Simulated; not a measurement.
# MgB2 (P6/mmm): cost and accuracy of phonon frequencies

Which level is worth its cost for the vibrations of MgB2 (P6/mmm)?

Main program and level: unnamed code; DFT PBEsol, scalar-relativistic, plane waves, PAW; PAW set soft_1, in the first sound run; inputs show where later runs differ.

Experimental background.

For MgB2, hexagonal AlB2-type (single crystals, earlier experiments, 300 K), “Multi-Gap Superconductivity in MgB2: Magneto-Raman Spectroscopy” (2007, arxiv:0710.2801) quotes earlier work: Raman mode (E2g boron stretching mode at Gamma) about 635 cm⁻¹ [Rounded summary of several literature measurements; very broad, strongly anharmonic line …].

## 1. Starting point

Symmetry: P6/mmm, No. 191, hexagonal system. The conventional cell has a = 3.085 Å, b = 3.085 Å, c = 3.523 Å, α = 90.00°, β = 90.00°, γ = 120.00°. Nearest to Mg lie 12 B at 2.51 Å. Nearest to B lie 3 B at 1.78 Å and 6 Mg at 2.51 Å. Farther neighbours are not listed.

## 2. Bringing the structure to rest

Harmonic phonons are second derivatives at a point where the forces vanish, and they are wanted at zero stress, so atoms and cell are relaxed first.

Input file input.yaml:

```yaml
crystal:
  lattice:
    - [3.085, 0.0, 0.0]
    - [-1.5425, 2.6716883707, 0.0]
    - [0.0, 0.0, 3.523]
  atoms:
    - { symbol: Mg, position: [0.0, 0.0, 0.0] }
    - { symbol: B, position: [0.3333333333, 0.6666666667, 0.5] }
    - { symbol: B, position: [0.6666666667, 0.3333333333, 0.5] }
kpoints:
  mp_grid: { grid: [15, 15, 12] }
hamiltonian:
  xc: pbesol
  pseudopotentials: { kind: paw, paw: { folder: soft_1 }, xc_functional: pbe }
scf:
  occupations: { method: gaussian, width: 0.1 }
output:
  forces: true
  stress: true
  eigenvalues: true
  write_density: true
  write_potential: true
  elf: true
  volumetric_format: npy
relax:
  adjacent_minimum: "off"
  f_tol: 0.005
  max_steps: 80
  cell: { stress_tol: 0.05 }
```

Started as:

```console
$ dft run input.yaml --threads 4 --pin off --max-ram 16384MiB --backend cpu --events-out ev --progress --plain --runs-dir out
```

Numbers of over 12 decimals in the logs are rounded to 6 here.

Output:

```text
Engine: dft, aarch64-unknown-linux-gnu
Pseudopotentials: kind: paw
Pseudopotential: Mg, paw, valence charge 10, recommended cutoff 420 eV (normal), soft_1/Mg.paw
Pseudopotential: B, paw, valence charge 3, recommended cutoff 420 eV (normal), soft_1/B.paw
Functional definition: PBEsol
  exchange = pbesol_x
  correlation = pbesol_c
Crystal: 3 atoms, lattice volume = 29.037 Å³
Basis set: ecut = 420 eV, 563 PW (Γ), exchange–correlation on 48×48×48 points (8 copies of the dense FFT grid, shifted against one another)
Bands: 12, of which v1, the nominal top of the filled ones, is band 8 counted from 1 (7 counted from 0)
Symmetry: 24 space group operations
Space group: P6/mmm (ITA 191), of the structure as read, at distance tolerance 3.1e-5 Å
k-points: 189 of 2700
Non-local potential: Mg, projectors of the file, l = 0: 3, l = 1: 2, l = 2: 1
Non-local potential: B, projectors of the file, l = 0: 2, l = 1: 2, l = 2: 1
PAW form: soft (Blöchl's): semilocal exchange-correlation on the pseudo side does not see the compensation charge
PAW frozen core: Mg, regenerated for the run's functional, and the local potential with it (the file was generated under x = pbe(κ = 0.804, μ = 0.219515), c = pbe(β = 0.066725))
PAW frozen core: B, regenerated for the run's functional, and the local potential with it (the file was generated under x = pbe(κ = 0.804, μ = 0.219515), c = pbe(β = 0.066725))
PAW one-centre angular grid: Mg, 110 points (default); XC on 64 Gauss nodes
PAW one-centre angular grid: B, 110 points (default); XC on 64 Gauss nodes
Initial density: superposition of atomic densities (chi_scale 0.1, normalization cell, long waves kept (reshape's long-wave potential 0.00 eV rms))
Initial wavefunctions: pseudopotential atomic-orbital guess
Functional: x = pbesol(κ = 0.804, μ = 0.123457), c = pbesol(β = 0.046)
SCF iter   1: F=—  HF=-2218.753166 eV  |F-HF|=—  |Δ(HF+E_count)|=         —  Δρ=7.52e-2  dr2=2.75e0  ethr=3.10e-3  ⟨swp⟩=5.1  Hψ=11775  notcnv=0
preconditioner: auto → none  [metal: Δε(μ)=0.006 eV  Ē_g=11.613 eV  σ=0.100 eV  W_gap=0.03  n_scr=8 (ndim 8)  ℏωp=19.5 eV  f_vac=0.000  D(μ)=0.59/eV (n_scr^D=2)  sad-step TF]
SCF iter   2: F=—  HF=-2218.157261 eV  |F-HF|=—  |Δ(HF+E_count)|=   5.96e-1  Δρ=4.43e-2  dr2=1.06e0  ethr=3.10e-3  ⟨swp⟩=2.0  Hψ=4584  notcnv=0  defer=6
SCF iter   3: F=—  HF=-2217.795726 eV  |F-HF|=—  |Δ(HF+E_count)|=   3.62e-1  Δρ=9.04e-3  dr2=2.70e-2  ethr=3.10e-3  ⟨swp⟩=2.9  Hψ=4263  notcnv=0  defer=6
SCF iter   4: F=—  HF=-2217.788286 eV  |F-HF|=—  |Δ(HF+E_count)|=   7.44e-3  Δρ=1.07e-3  dr2=5.72e-4  ethr=1.68e-4  ⟨swp⟩=2.1  Hψ=4378  notcnv=0  defer=11
SCF iter   5: F=—  HF=-2217.788119 eV  |F-HF|=—  |Δ(HF+E_count)|=   1.67e-4  Δρ=3.68e-4  dr2=6.81e-5  ethr=3.57e-6  ⟨swp⟩=2.3  Hψ=3347  notcnv=0  defer=11
SCF iter   6: F=—  HF=-2217.788103 eV  |F-HF|=—  |Δ(HF+E_count)|=   1.61e-5  Δρ=8.16e-5  dr2=2.63e-6  ethr=4.25e-7  ⟨swp⟩=2.0  Hψ=2680  notcnv=0  defer=11
SCF iter   7: F=-2217.788103 eV  HF=-2217.788103 eV  |F-HF|=3.60e-9  |Δ(HF+E_count)|=   6.50e-7  Δρ=4.70e-6  dr2=2.58e-9  ethr=6.25e-10  ⟨swp⟩=8.0  Hψ=16480  notcnv=0
SCF 1 converged in 7 iterations: F = -2217.788103 eV  dr2 = 2.58e-9
  greatest PAW one-centre occupation: 1.000 electrons in one spin orbital (limit 2), on the Mg atom at site 0 (counted from 0), in its partial waves of l = 0
relax step   1: F+E_penalty+E_count = -2217.78810252 eV  Δ(F+E_penalty+E_count) = +0.000e0 eV  max|allowed force component| = 2.405e-16 eV/Å  Δτ_max = 0.0000 Å  P = -3.163 GPa  Ω = 29.037 Å³  (7 SCF iters, dr2 threshold 1.00e-7 eV, accepted)
Crystal: 3 atoms, lattice volume = 28.645 Å³
Initial density: handed on by an earlier stage of this run
Initial wavefunctions: those handed on with the density
iter 1 solved again at ethr=1.20e-5 eV; its pass at ethr=3.10e-3 eV (dr2=1.92e-3 eV) is discarded
SCF iter   1: F=—  HF=-2217.794476 eV  |F-HF|=—  |Δ(HF+E_count)|=         —  Δρ=1.90e-3  dr2=1.90e-3  ethr=1.20e-5  ⟨swp⟩=2.0  Hψ=13851  notcnv=0
preconditioner: auto → none  [metal: Δε(μ)=0.018 eV  Ē_g=11.233 eV  σ=0.100 eV  W_gap=0.10  n_scr=8 (ndim 8)  ℏωp=19.6 eV  f_vac=0.000  D(μ)=0.83/eV (n_scr^D=2)]
SCF iter   2: F=—  HF=-2217.793827 eV  |F-HF|=—  |Δ(HF+E_count)|=   6.49e-4  Δρ=2.49e-4  dr2=2.97e-5  ethr=1.19e-5  ⟨swp⟩=2.0  Hψ=2848  notcnv=0
SCF iter   3: F=—  HF=-2217.793817 eV  |F-HF|=—  |Δ(HF+E_count)|=   1.01e-5  Δρ=1.12e-4  dr2=2.85e-6  ethr=1.86e-7  ⟨swp⟩=2.3  Hψ=3068  notcnv=0
SCF iter   4: F=-2217.793816 eV  HF=-2217.793816 eV  |F-HF|=2.85e-8  |Δ(HF+E_count)|=   1.45e-6  Δρ=1.26e-5  dr2=2.30e-8  ethr=1.87e-9  ⟨swp⟩=10.0  Hψ=16815  notcnv=0
SCF 2 converged in 4 iterations: F = -2217.793816 eV  dr2 = 2.30e-8
  Residual-converged pass: ⟨swp⟩=1.0  Hψ=3026  notcnv=0  max |occ|·‖R‖ = 7.0e-9 eV (tolerance 1.0e-8 eV)  dr2=2.30e-8  dr2_onsite=7.70e-8  max |Δocc| = 1.1e-10
relax step   2: F+E_penalty+E_count = -2217.79381577 eV  Δ(F+E_penalty+E_count) = -5.713e-3 eV  max|allowed force component| = 1.079e-16 eV/Å  Δτ_max = 0.0000 Å  P = -1.076 GPa  Ω = 28.645 Å³  energy of the carried Pulay correction = +2.755e-4 eV  (4 SCF iters, dr2 threshold 3.00e-7 eV, accepted)
Crystal: 3 atoms, lattice volume = 28.447 Å³
iter 1 solved again at ethr=3.22e-6 eV; its pass at ethr=3.10e-3 eV (dr2=5.15e-4 eV) is discarded
SCF iter   1: F=—  HF=-2217.794810 eV  |F-HF|=—  |Δ(HF+E_count)|=         —  Δρ=9.90e-4  dr2=5.09e-4  ethr=3.22e-6  ⟨swp⟩=2.0  Hψ=13671  notcnv=0
preconditioner: auto → none  [metal: Δε(μ)=0.020 eV  Ē_g=11.281 eV  σ=0.100 eV  W_gap=0.11  n_scr=8 (ndim 8)  ℏωp=19.7 eV  f_vac=0.000  D(μ)=0.81/eV (n_scr^D=2)]
SCF iter   2: F=—  HF=-2217.794636 eV  |F-HF|=—  |Δ(HF+E_count)|=   1.74e-4  Δρ=1.32e-4  dr2=7.92e-6  ethr=3.18e-6  ⟨swp⟩=2.0  Hψ=2848  notcnv=0
SCF iter   3: F=—  HF=-2217.794634 eV  |F-HF|=—  |Δ(HF+E_count)|=   1.38e-6  Δρ=6.01e-5  dr2=7.96e-7  ethr=1.87e-9  ⟨swp⟩=10.4  Hψ=18766  notcnv=0
SCF iter   4: F=-2217.794634 eV  HF=-2217.794634 eV  |F-HF|=4.21e-9  |Δ(HF+E_count)|=   4.00e-7  Δρ=7.58e-6  dr2=7.57e-9  ethr=1.87e-9  ⟨swp⟩=8.9  Hψ=15511  notcnv=0
SCF 3 converged in 4 iterations: F = -2217.794634 eV  dr2 = 7.57e-9
relax step   3: F+E_penalty+E_count = -2217.79463407 eV  Δ(F+E_penalty+E_count) = -8.183e-4 eV  max|allowed force component| = 1.264e-16 eV/Å  Δτ_max = 0.0000 Å  P = +0.030 GPa  Ω = 28.447 Å³  energy of the carried Pulay correction = +4.161e-4 eV  (4 SCF iters, dr2 threshold 3.00e-7 eV, accepted)
Initial wavefunctions: pseudopotential atomic-orbital guess (no wavefunctions were taken with the density)
iter 1 solved again at ethr=6.36e-8 eV; its pass at ethr=3.10e-3 eV (dr2=1.02e-5 eV) is discarded
SCF iter   1: F=—  HF=-2217.794245 eV  |F-HF|=—  |Δ(HF+E_count)|=         —  Δρ=3.87e-5  dr2=5.21e-8  ethr=6.36e-8  ⟨swp⟩=3.7  Hψ=19371  notcnv=0
preconditioner: auto → none  [metal: Δε(μ)=0.011 eV  Ē_g=11.272 eV  σ=0.100 eV  W_gap=0.06  n_scr=8 (ndim 8)  ℏωp=19.7 eV  f_vac=0.000  D(μ)=0.82/eV (n_scr^D=2)]
SCF iter   2: F=—  HF=-2217.794247 eV  |F-HF|=—  |Δ(HF+E_count)|=   2.88e-6  Δρ=1.96e-5  dr2=1.35e-8  ethr=3.26e-10  ⟨swp⟩=2.5  Hψ=3743  notcnv=0
SCF iter   3: F=—  HF=-2217.794247 eV  |F-HF|=—  |Δ(HF+E_count)|=   2.72e-8  Δρ=1.54e-6  dr2=6.96e-10  ethr=8.41e-11  ⟨swp⟩=2.1  Hψ=3024  notcnv=0
SCF iter   4: F=-2217.794247 eV  HF=-2217.794247 eV  |F-HF|=2.27e-12  |Δ(HF+E_count)|=  1.67e-10  Δρ=2.98e-7  dr2=1.50e-11  ethr=1.00e-12  ⟨swp⟩=5.2  Hψ=11985  notcnv=0
SCF 4 converged in 4 iterations: F = -2217.794247 eV  dr2 = 1.50e-11
relax step   4: F+E_penalty+E_count = -2217.79424748 eV  Δ(F+E_penalty+E_count) = +3.866e-4 eV  max|allowed force component| = 1.172e-16 eV/Å  Δτ_max = 0.0000 Å  P = +0.013 GPa  Ω = 28.447 Å³  stress off target by 1.82e-2 GPa  SCF on the basis re-selected at this cell (its energy is not comparable with the rows above)  (4 SCF iters)
basis re-selected at this cell: Δ(F+E_penalty+E_count) = +3.866e-4 eV, ΔP = -0.018 GPa vs the last step (what re-selecting the basis moved, of the pressure what is left beyond the Pulay correction that the steps carried, after the strain that the cell walked since its last selection, with what the two solves' SCF thresholds leave and, on support functions, any second-order correction that the steps lacked; it is no m [...]
SCF converged after 4 iterations
Free energy (F): -2217.794247 eV
Harris-Foulkes:  -2217.794247 eV  (|F-HF|=2.27e-12)
Internal energy: -2217.790166 eV  (E = F + TS)
E sigma→0 (E₀):  -2217.792207 eV
Entropy (-TS):   -0.004081 eV (-1.360 meV/atom)
Fermi energy:    9.340767 eV
--- Per-component energies (eV) ---
  E_band       = -289.481441
  E_kinetic    = 169.571724
  E_local      = -1598.909251  (includes V_loc(G=0)·N_el)
  E_nonlocal   = 211.427948
  E_hartree    = 543.546545
  E_xc         = -92.558027
  E_vxc        = -112.508967  (∫ρ·V_xc dr)
  E_paw        = -439.208984  (= ΣΔE_a)
  E_vpaw       = -46.155817  (= ΣTr[D̂ρ^β])
  E_aug_tail   = -0.000169  (compensation charges beyond the density's cutoff)
  E_ewald      = -1011.748236
  E_core_change = 0.088284  (= ΣΔE_core)
  E_smearing   = -0.004081  (= −TS)
  E_closure    = 0.000000  (closes the sum)
  Σ components = -2217.794247   (vs F -2217.794247, Δ=0.00e0)
--- Forces (eV/Å), atoms counted from 1 ---
  atom   1  Mg     0.00000000    -0.00000000     0.00000000
  atom   2  B      0.00000000     0.00000000     0.00000000
  atom   3  B     -0.00000000    -0.00000000    -0.00000000
  max |Σ_I F_I| component: 9.25e-18 eV/Å
--- Stress (GPa, compression-positive) ---
        0.018156      -0.000000       0.000000
       -0.000000       0.018156       0.000000
        0.000000       0.000000       0.001405
  P = ⅓ Tr σ = 0.0126 GPa (0.126 kbar)
--- Band table (eV; the first three rows and the last of 189) ---
  k-point 0: bands = [... 4 lower, -3.1759, 6.3526, 9.7485, 9.7485, 10.9806, 15.7336, 15.7336, 17.7048]
  k-point 1: bands = [... 4 lower, -3.1144, 5.8617, 9.7723, 9.7723, 11.6130, 15.7534, 15.7534, 17.6850]
  k-point 2: bands = [... 4 lower, -2.9346, 4.8377, 9.8380, 9.8380, 13.0600, 15.8086, 15.8086, 17.6322]
  k-point 188: bands = [... 4 lower, 2.9825, 2.9825, 4.0741, 7.3043, 7.3043, 12.9599, 21.0897, 21.4833]
--- Relaxed structure (3 steps of the walk, 3 accepted, 1 SCFs on fresh bases) ---
  F+E_penalty+E_count = -2217.79424748 eV   max|allowed force component| = 1.172e-16 eV/Å   (the final SCF, on the basis selected at the relaxed cell)
  cell:  # Å, volume = 28.4470 Å³
    - [3.061541, 0.0, 0.0]
    - [-1.530770, 2.651372, 0.0]
    - [0.0, 0.0, 3.504502]
  atoms:
    - { symbol: Mg, position: [0, 0, 0.0] }
    - { symbol: B, position: [0.333333, 0.666667, 0.500000] }
    - { symbol: B, position: [0.666667, 0.333333, 0.500000] }
```

Wall time 5.1 s (4 threads of Arm Neoverse V1, shared host); peak memory 0.37 GiB; 19 s of CPU time.

Relaxation path:

```
step  energy less that of the first step (eV)  largest force component (eV/Å)  pressure (GPa)  volume (Å³)
   1                                   0.0000                          0.0000           -3.16        29.04
   2                                  -0.0057                          0.0000           -1.08        28.65
   3                                  -0.0065                          0.0000            0.03        28.45
  4*                                  -0.0061                          0.0000            0.01        28.45
```

Relaxation steps marked * repeat the geometry before them on a plane-wave basis chosen anew for their cell, so energy and pressure can jump there.

Forces are held to the 24 operations that the run works with; a distortion that breaks them can't arise in this run.

| conventional cell, symmetrised | before | after | change |
| --- | --- | --- | --- |
| a (Å) | 3.085 | 3.062 | -0.8 % |
| b (Å) | 3.085 | 3.062 | -0.8 % |
| c (Å) | 3.523 | 3.505 | -0.5 % |
| volume (Å³/atom) | 9.68 | 9.48 | -2.0 % |

The relaxed structure:

```xyz
3
Lattice="3.0615 0.0000 0.0000 -1.5308 2.6514 0.0000 0.0000 0.0000 3.5045" Properties=species:S:1:pos:R:3 pbc="T T T"
Mg    0.0000    0.0000    0.0000
B     0.0000    1.7676    1.7523
B     1.5308    0.8838    1.7523
```

Numbers from this step:

```yaml
pressure: 0.01257 GPa
volume_per_atom: 9.482 Å³
gap_on_the_k_mesh: 0 eV
```

Electrostatic potential energy in the ab plane at fractional z = 0.500, with atoms of B within 0.2 Å of it. With pseudopotentials it is smooth inside the atoms' cores, unlike the true potential.

Values in eV, 16 rows by 16 columns:
```
 12  12  11  10   8   6   2  -2  -2   2   6   8  10  11  12  12
 12  11  10   8   4  -5 -14 -17 -14  -5   4   8  10  11  12  12
 11  10   8   3 -11 -24 -30 -30 -24 -11   3   8  10  11  11  11
 10   8   4 -11 -28 -33 -32 -33 -27 -11   4   8  10  10  10  10
  8   6  -5 -24 -33 -30 -30 -33 -24  -5   6   8   8   8   8   8
  6   2 -14 -30 -32 -30 -32 -30 -14   2   6   6   4   3   4   6
  4  -2 -17 -30 -33 -33 -30 -17  -2   4   2  -5 -11 -11  -5   2
  3  -2 -14 -24 -27 -24 -14  -2   3  -2 -14 -24 -27 -24 -14  -2
  4   2  -5 -11 -11  -5   2   4  -2 -17 -30 -33 -33 -30 -17  -2
  6   6   4   3   4   6   6   2 -14 -30 -32 -30 -32 -30 -14   2
  8   8   8   8   8   8   6  -5 -24 -33 -30 -30 -33 -24  -5   6
 10  10  10  10  10   8   4 -11 -27 -33 -32 -33 -28 -11   4   8
 11  11  11  11  10   8   3 -11 -24 -30 -30 -24 -11   3   8  10
 12  12  12  11  10   8   4  -5 -14 -17 -14  -5   4   8  10  11
 12  12  12  11  10   8   6   2  -2  -2   2   6   8  10  11  12
 12  12  12  11  10   8   6   4   3   4   6   8  10  11  12  12
```
Columns run along a (3.1 Å; values clipped at the 3rd and 97th percentile), rows up along b (3.1 Å). Atoms in or near the plane, at fractional coordinates: B at (0.33, 0.67), B at (0.67, 0.33).

ELF in the ab plane at fractional z = 0.500, with atoms of B within 0.2 Å of it. It is the smooth field of the valence electrons, not physical close to the nuclei.

Ten even steps from '0' (0.00) to '9' (0.92):
```
0124689999864210
1245778887754211
3456543345654322
5675300035765444
7874000047876556
9983000389987678
9983003899975579
9984348999843489
9975579998300389
9876789983000389
7655678740000478
5444567530003576
3223456543345654
1112457788877542
0012468999986421
0013579999975310
```
Columns run along a (3.1 Å), rows up along b (3.1 Å). Atoms in or near the plane, at fractional coordinates: B at (0.33, 0.67), B at (0.67, 0.33).

Valence density in the ab plane at fractional z = 0.500, with atoms of B within 0.2 Å of it. It is the smooth field of the valence electrons, not physical close to the nuclei.

Ten even steps from '0' (0.11 e/Å³) to '9' (0.88 e/Å³):
```
0012357997532100
0113579997531100
1235689986532111
2356765676532212
4578633687543333
6799535997655555
8999669998776677
9998789999987899
8776677899966999
6555556799535997
4333345786336875
2212235676567653
1111235689986532
0001135799975311
0001235799753210
0001246898642100
```
Columns run along a (3.1 Å), rows up along b (3.1 Å). Atoms in or near the plane, at fractional coordinates: B at (0.33, 0.67), B at (0.67, 0.33).

In this step the volume went from 9.68 to 9.48 Å³/atom.

## 3. Relaxing to small forces for the phonons

Phonons need a cell at rest on their own settings, so the relaxation is repeated with tight tolerances on forces and stress, using the mesh and the filling of the phonon run that follows.

input.yaml, the sections that differ from step 2:

```yaml
crystal:
  lattice:
    - [3.0615406015, 0.0, 0.0]
    - [-1.5307703008, 2.6513719356, 0.0]
    - [0.0, 0.0, 3.5045021667]
  atoms:
    - { symbol: Mg, position: [0.0, 0.0, 0.0] }
    - { symbol: B, position: [0.3333333333, 0.6666666667, 0.5] }
    - { symbol: B, position: [0.6666666667, 0.3333333333, 0.5] }
scf:
  occupations: { method: methfessel_paxton, width: 0.2 }
output:
  forces: true
  stress: true
  eigenvalues: true
relax:
  adjacent_minimum: "off"
  f_tol: 0.001
  max_steps: 60
  cell: { stress_tol: 0.01 }
# kpoints, hamiltonian: as in step 2
```

Output:

```text
[...]
Crystal: 3 atoms, lattice volume = 28.447 Å³
Basis set: ecut = 420 eV, 563 PW (Γ), exchange–correlation on 48×48×48 points (8 copies of the dense FFT grid, shifted against one another)
Bands: 12, of which v1, the nominal top of the filled ones, is band 8 counted from 1 (7 counted from 0)
Symmetry: 24 space group operations
[...]
k-points: 189 of 2700
[...]
--- Relaxed structure (3 steps of the walk, 3 accepted, 1 SCFs on fresh bases) ---
[...]
cell:  # Å, volume = 28.4452 Å³
    - [3.062059, 2.8872500102409353e-11, 0.0]
    - [-1.531030, 2.651821, 0.0]
    - [0.0, 0.0, 3.503084]
  atoms:
    - { symbol: Mg, position: [0, 0, 0.0] }
    - { symbol: B, position: [0.333333, 0.666667, 0.5] }
    - { symbol: B, position: [0.666667, 0.333333, 0.5] }
[key lines of the parts left out:]
SCF converged after 4 iterations
Free energy (F): -2217.792730 eV
Fermi energy:    9.339376 eV
P = ⅓ Tr σ = 0.0018 GPa (0.018 kbar)
```

Run time: 4.3 s. Hardware: 4 threads; peak memory 0.36 GiB; 15 s of CPU time.

Little changed from the start: no atom moved by 0.005 Å and no cell edge by 0.1 %.

This step gave:

- pressure: 0.001795 GPa

The forces vanish by symmetry and the pressure is 0.002 GPa, within the tolerances set. The cell now holds 9.48 Å³/atom.

(Continued in part 2 of 3.)

[Logs are printed without paths, hosts, clocks, repeated set-up lines and the standing remarks that a program may print on its own settings, such as how far it seeks lower states.]

[Hosts, paths, dates, database ids (printed as entryN), source tags and the programs' standing remarks are cut or masked in the printed files.]
